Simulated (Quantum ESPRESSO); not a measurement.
# AlN: electronic free energy of the static lattice less the lowest against volume, fitted and tested on a withheld row

System: AlN, 1 Al and 1 N in the cell, space group F-43m. From the study “AlN (F-43m): a mode Grüneisen parameter, worked out”.

Method: DFT LDA, scalar-relativistic, plane waves, GBRV ultrasoft pseudopotentials (Quantum ESPRESSO 7.5). Settings shared by all rows: cutoff 55 Ry, 8×8×8 k-mesh, fixed occupations, SCF threshold 1.00e-12 Ry.

Each row is one run; the cell is scaled evenly and the fractional positions agree within 0.0002.

Results; the value marked ? is withheld (times on 4 MPI ranks of Intel Xeon at 2.60GHz (Ice Lake), shared host):

```tsv
volume (Å³/atom)	electronic free energy of the static lattice less the lowest (meV/atom)	time
9.6622	27.10	2.8 s
9.9705	6.47	2.9 s
10.279	0.00	3 s
10.587	?	3.2 s
10.896	22.04	3.5 s
```

Q: What electronic free energy of the static lattice less the lowest should the row at volume = 10.587 Å³/atom hold? Fit a suitable law to the other rows.

**Law.** Energy against volume follows the Birch–Murnaghan form, which is a polynomial in the Eulerian strain: second order (which fixes B′ at 4), a parabola in t = (V/10.279)^(−2/3) − 1. In symbols, E = c0 + c1 t + c2 t², with electronic free energy of the static lattice less the lowest in meV/atom.

**Fit.** Least squares on 4 rows gives c0 = 0.0057497, c1 = 2.2064 and c2 = 15223.3.

```tsv
volume (Å³/atom)	t	computed	fit	computed − fit
9.6622	0.042117	27.10	27.103	-0.003
9.9705	0.020523	6.47	6.463	0.007
10.279	0	0.00	0.006	-0.006
10.896	-0.038116	22.04	22.039	0.001
```

The slope vanishes at t = -7.25e-5, so the minimum lies at V = 10.279 × (1 + t)^(−3/2) = 10.28 Å³/atom. There B = V d²E/dV² = (4/9)(1 + t)² (d²E/dt²) / V = 211 GPa.

**Prediction.** At volume = 10.587 Å³/atom, t = -0.01949, so the law predicts 5.746 meV/atom. The computed value is 5.75 meV/atom, within one unit of its last digit of the prediction. The row lies between fitted rows, so this is an interpolation.

[Host names and launcher messages were left out of these logs when they were recorded.]

[Logs are printed without paths, hosts, clocks, repeated set-up lines and the standing remarks that a program may print on its own settings, such as how far it seeks lower states.]

[Hosts, paths, dates, database ids (printed as entryN), source tags and the programs' standing remarks are cut or masked in the printed files.]
